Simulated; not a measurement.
# What other settings do to the phonons of LuH2 (Fm-3m), part 2 of 2

Aim: a phonon run on LuH2 (Fm-3m) at the usual settings, then tests of other inputs against it.

DFT PBEsol, scalar-relativistic, plane waves, norm-conserving pseudopotentials.

So far. Step 2 (Linear response at the zone centre): Before it was imposed, the acoustic sum rule was missed by 1.1e-4 eV/Å². Small misses are needed for a sound result but don't prove that mesh and cutoff are converged. The lowest optical mode is real, 996 cm⁻¹.

## 5. Test: Gaussian smearing 0.01 eV

The change under test: Gaussian smearing 0.01 eV. Smearing changes how the states near the Fermi level or the gap screen a displacement. Against the base run the input also has a 2×2×2 q mesh.

Input file input.yaml:

```yaml
crystal:
  lattice:
    - [0.0, 2.4770976385, 2.4770976385]
    - [2.4770976385, 0.0, 2.4770976385]
    - [2.4770976385, 2.4770976385, 0.0]
  atoms:
    - { symbol: Lu, position: [0.0, 0.0, 0.0] }
    - { symbol: H, position: [0.25, 0.25, 0.25] }
    - { symbol: H, position: [0.75, 0.75, 0.75] }
kpoints:
  mp_grid: { grid: [16, 16, 16] }
hamiltonian:
  xc: pbesol
  pseudopotentials: { kind: nc }
scf:
  occupations: { method: gaussian, width: 0.01 }
output:
  eigenvalues: true
phonons:
  method: dfpt
  qmesh: [2, 2, 2]
  temperatures: { t_max: 1000, t_step: 50 }
  qpath:
    path:
      - [[0.0, 0.0, 0.0], [0.5, 0.0, 0.5], [0.625, 0.25, 0.625]]
      - [[0.375, 0.375, 0.75], [0.0, 0.0, 0.0], [0.5, 0.5, 0.5], [0.5, 0.25, 0.75], [0.5, 0.0, 0.5]]
    npoints: 10
```

Run with:

```sh
dft run input.yaml --threads 4 --pin off --max-ram 7168MiB --backend cpu --events-out ev --progress --plain --runs-dir out
```

Numbers of over 12 decimals in the logs are rounded to 6 here.

Output:

```text
Engine: dft, aarch64-unknown-linux-gnu
Pseudopotentials: kind: nc
Pseudopotential: Lu, nc, valence charge 25, recommended cutoff 1360.569312 eV (normal), Lu.nc.paw (PseudoDojo's, or run here from an input of PseudoDojo's: the run reads no file of this project's for it)
Pseudopotential: H, nc, valence charge 1, recommended cutoff 979.609905 eV (normal), H.nc.paw (PseudoDojo's, or run here from an input of PseudoDojo's: the run reads no file of this project's for it)
Functional definition: PBEsol
  exchange = pbesol_x
  correlation = pbesol_c
Crystal: 3 atoms, lattice volume = 30.399 Å³
Basis set: ecut = 1360.569312 eV, 3479 PW (Γ), exchange–correlation on 90×90×90 points (8 copies of the dense FFT grid, shifted against one another)
Bands: 18, of which v1, the nominal top of the filled ones, is band 14 counted from 1 (13 counted from 0)
Symmetry: 48 space group operations
k-points: 145 of 4096
Non-local potential: Lu, projectors of the file, l = 0: 2, l = 1: 2, l = 2: 2, l = 3: 2
Non-local potential: H, projectors of the file, l = 0: 2, l = 1: 1
Initial density: superposition of atomic densities (chi_scale 0.1, normalization cell, long waves kept (reshape's long-wave potential 0.00 eV rms))
Initial wavefunctions: pseudopotential atomic-orbital guess
Functional: x = pbesol(κ = 0.804, μ = 0.123457), c = pbesol(β = 0.046)
SCF iter   1: F=—  HF=-6740.723105 eV  |F-HF|=—  |Δ(HF+E_count)|=         —  Δρ=8.89e-2  dr2=2.06e0  ethr=3.10e-3  ⟨swp⟩=5.0  Hψ=11507  notcnv=0
preconditioner: auto → Kerker (q_TF=auto, 2.675 Å⁻¹)  [metal: Δε(μ)=0.005 eV  Ē_g=13.390 eV  σ=0.010 eV  W_gap=0.28  n_scr=14 (ndim 8)  ℏωp=33.7 eV  f_vac=0.000  D(μ)=1.55/eV (n_scr^D=14)]
SCF iter   2: F=—  HF=-6740.173307 eV  |F-HF|=—  |Δ(HF+E_count)|=   5.50e-1  Δρ=4.16e-2  dr2=5.58e-1  ethr=3.10e-3  ⟨swp⟩=4.0  Hψ=6747  notcnv=0  defer=75
SCF iter   3: F=—  HF=-6739.962086 eV  |F-HF|=—  |Δ(HF+E_count)|=   2.11e-1  Δρ=9.15e-3  dr2=2.54e-2  ethr=2.06e-3  ⟨swp⟩=3.0  Hψ=4797  notcnv=0  defer=75
SCF iter   4: F=—  HF=-6739.954792 eV  |F-HF|=—  |Δ(HF+E_count)|=   7.29e-3  Δρ=2.78e-3  dr2=1.27e-3  ethr=9.39e-5  ⟨swp⟩=3.1  Hψ=5113  notcnv=0  defer=74
SCF iter   5: F=—  HF=-6739.955095 eV  |F-HF|=—  |Δ(HF+E_count)|=   3.04e-4  Δρ=4.51e-4  dr2=5.76e-5  ethr=4.69e-6  ⟨swp⟩=2.1  Hψ=4509  notcnv=0  defer=74
SCF iter   6: F=—  HF=-6739.955073 eV  |F-HF|=—  |Δ(HF+E_count)|=   2.25e-5  Δρ=1.54e-4  dr2=5.15e-6  ethr=2.13e-7  ⟨swp⟩=2.1  Hψ=3949  notcnv=0  defer=74
SCF iter   7: F=—  HF=-6739.955074 eV  |F-HF|=—  |Δ(HF+E_count)|=   9.51e-7  Δρ=1.94e-5  dr2=8.37e-8  ethr=1.91e-8  ⟨swp⟩=2.0  Hψ=3765  notcnv=0  defer=74
SCF iter   8: F=—  HF=-6739.955258 eV  |F-HF|=—  |Δ(HF+E_count)|=   1.84e-4  Δρ=4.59e-6  dr2=3.46e-9  ethr=3.10e-10  ⟨swp⟩=2.0  Hψ=4200  notcnv=0  defer=74
SCF iter   9: F=—  HF=-6739.955258 eV  |F-HF|=—  |Δ(HF+E_count)|=  1.46e-10  Δρ=5.45e-7  dr2=4.29e-11  ethr=1.28e-11  ⟨swp⟩=2.1  Hψ=4288  notcnv=0  defer=74
SCF iter  10: F=-6739.955258 eV  HF=-6739.955258 eV  |F-HF|=9.09e-13  |Δ(HF+E_count)|=  1.18e-11  Δρ=1.02e-7  dr2=1.53e-12  ethr=1.00e-12  ⟨swp⟩=10.7  Hψ=15468  notcnv=0
SCF 1 converged in 10 iterations: F = -6739.955258 eV  dr2 = 1.53e-12
phonons: the bands overlap, so this run is a metal and interpolates without the dipole-dipole term. If the crystal is really an insulator or semiconductor, its LO-TO splitting is missing
NSCF: frozen V_eff on 145 k-points
WARN: eigensolver did not converge in 6 slots of this pass, the one above among them; of largest residual over every band (k=144): 1 band(s) unlocked (lowest unlocked band 17, counted from 0; max residual 2.67e-4 eV among the unlocked bands, 2.67e-4 eV over every band); of lowest unlocked band (k=63): band 17
NSCF: frozen V_eff on 349 k-points
DFPT response loops at q = (0, 0, 0) (fractional): preconditioner auto → Kerker (q_TF=auto, 2.675 Å⁻¹) (partly filled bands, converged f_vac=0.000); β = 1.00, the filter's whole step (`scf.mixing.beta` (0.50) is not read by the response loops under this deck's `scf.mixing.preconditioner`; to damp them name `kerker` or `kerker_dos`, under which they read `scf.mixing.beta`, and type it under 1.00, their step now; both keys bind the ground state too); Broyden in place of MSR1
NSCF: frozen V_eff on 2196 k-points
DFPT response loops at q = (0, 0, -0.5) (fractional): mixed as the last ones told, above
phonons.qmesh, q = [0.0000, 0.0000, -0.5000]: its response loops start from zero, take more passes and end by a threshold: the memory limit or budget leaves too little room for the subspace of the ground state's own states beside the solves, or none could be made (phonons.method)
```

The job ended after 5.3 min (4 threads of Arm Neoverse N1, shared host; peak memory 4.7 GiB).

The run was cut off at the time limit after its SCF cycle had converged; no result of it is taken.

The program's message: “Warning: RAYON_NUM_THREADS=4 ignor”

## 6. Test: a typed displacement of 0.01 Å

The change under test: a typed displacement of 0.01 Å. A short step drowns in force noise and a long one picks up anharmonic terms. Against the base run the input also has finite displacements, to which this key belongs, in place of linear response, in a 2×2×2 supercell.

Changes to input.yaml since step 5:

```diff
@@ -15,3 +15,3 @@
 scf:
-  occupations: { method: gaussian, width: 0.01 }
+  occupations: { method: methfessel_paxton, width: 0.15 }
 output:
@@ -19,4 +19,4 @@
 phonons:
-  method: dfpt
-  qmesh: [2, 2, 2]
+  method: fd
+  supercell: [2, 2, 2]
   temperatures: { t_max: 1000, t_step: 50 }
@@ -27 +27,2 @@
     npoints: 10
+  amplitude: 0.01
```

Output:

```text
Warning: memory was short for the fastest plan: the run takes shorter FFT grids or displacements that keep more symmetry, can take longer, and its results differ within their numerical error; set basis.low_memory alike in runs that are compared
Engine: dft, aarch64-unknown-linux-gnu
Pseudopotentials: kind: nc
Pseudopotential: Lu, nc, valence charge 25, recommended cutoff 1360.569312 eV (normal), Lu.nc.paw (PseudoDojo's, or run here from an input of PseudoDojo's: the run reads no file of this project's for it)
Pseudopotential: H, nc, valence charge 1, recommended cutoff 979.609905 eV (normal), H.nc.paw (PseudoDojo's, or run here from an input of PseudoDojo's: the run reads no file of this project's for it)
Functional definition: PBEsol
  exchange = pbesol_x
  correlation = pbesol_c
Crystal: 24 atoms, lattice volume = 243.192 Å³
Basis set: ecut = 1360.569312 eV, 27725 PW (Γ), exchange–correlation on 180×180×180 points (8 copies of the dense FFT grid, shifted against one another)
Bands: 124, of which v1, the nominal top of the filled ones, is band 108 counted from 1 (107 counted from 0)
Symmetry: 384 space group operations
k-points: 29 of 512
Non-local potential: Lu, projectors of the file, l = 0: 2, l = 1: 2, l = 2: 2, l = 3: 2
Non-local potential: H, projectors of the file, l = 0: 2, l = 1: 1
Initial density: handed on by an earlier stage of this run
Initial wavefunctions: those handed on with the density
Functional: x = pbesol(κ = 0.804, μ = 0.123457), c = pbesol(β = 0.046)
SCF iter   1: F=—  HF=-53919.646457 eV  |F-HF|=—  |Δ(HF+E_count)|=         —  Δρ=4.04e-7  dr2=2.37e-10  ethr=4.63e-12  ⟨swp⟩=3.0  Hψ=9341  notcnv=0
preconditioner: auto → Kerker (q_TF=auto, 2.675 Å⁻¹)  [metal: Δε(μ)=0.017 eV  Ē_g=12.370 eV  σ=0.150 eV  W_gap=0.09  n_scr=64 (ndim 8)  ℏωp=33.7 eV  f_vac=0.000  D(μ)=5.00/eV (n_scr^D=26)]
SCF iter   2: F=-53919.646457 eV  HF=-53919.646457 eV  |F-HF|=7.28e-12  |Δ(HF+E_count)|=  2.18e-11  S|Δr|=    0.00e0  Δρ=2.45e-7  dr2=8.81e-11  ethr=1.00e-12  ⟨swp⟩=3.6  Hψ=10020  notcnv=0
SCF 1 converged in 2 iterations: F = -53919.646457 eV  dr2 = 8.81e-11
phonons: the bands overlap, so this run is a metal and interpolates without the dipole-dipole term. If the crystal is really an insulator or semiconductor, its LO-TO splitting is missing
Symmetry: 8 space group operations
k-points: 59 of 512 (time reversal used)
[...]
```

Wall time 9.3 min (4 threads); peak memory 6.4 GiB.

The run was cut off at the time limit after its SCF cycle had converged; no result of it is taken.

The program's message: “Warning: memory was short”

## 7. Summary of results

| Quantity | Value |
| --- | --- |
| highest optical mode at the zone centre (no LO-TO term), base | 1206 cm⁻¹ |
| lowest optical zone-centre mode, base | 996 cm⁻¹ |

**Reading.** With a typed displacement of 0.3 Å the run was stopped at its time limit after 69 s, which says nothing on the setting. With Gaussian smearing 0.3 eV the run was stopped at its time limit after 316 s, which says nothing on the setting. With Gaussian smearing 0.01 eV the run was stopped at its time limit after 316 s, which says nothing on the setting. With a typed displacement of 0.01 Å the run was stopped at its time limit after 557 s, which says nothing on the setting. With no gap, or one that is small against the smearing, the frequencies hang on the k mesh and the smearing, most of all near Kohn anomalies. The phonon runs are without spin polarisation, although the cell has an odd electron count. Spin-orbit coupling is left out, which can matter for the heavy elements here. These are harmonic frequencies at zero temperature: anharmonic shifts, linewidths and thermal expansion are left out.

[Logs are printed without paths, hosts, clocks, repeated set-up lines and the standing remarks that a program may print on its own settings, such as how far it seeks lower states.]

[Hosts, paths, dates, database ids (printed as entryN), source tags and the programs' standing remarks are cut or masked in the printed files.]
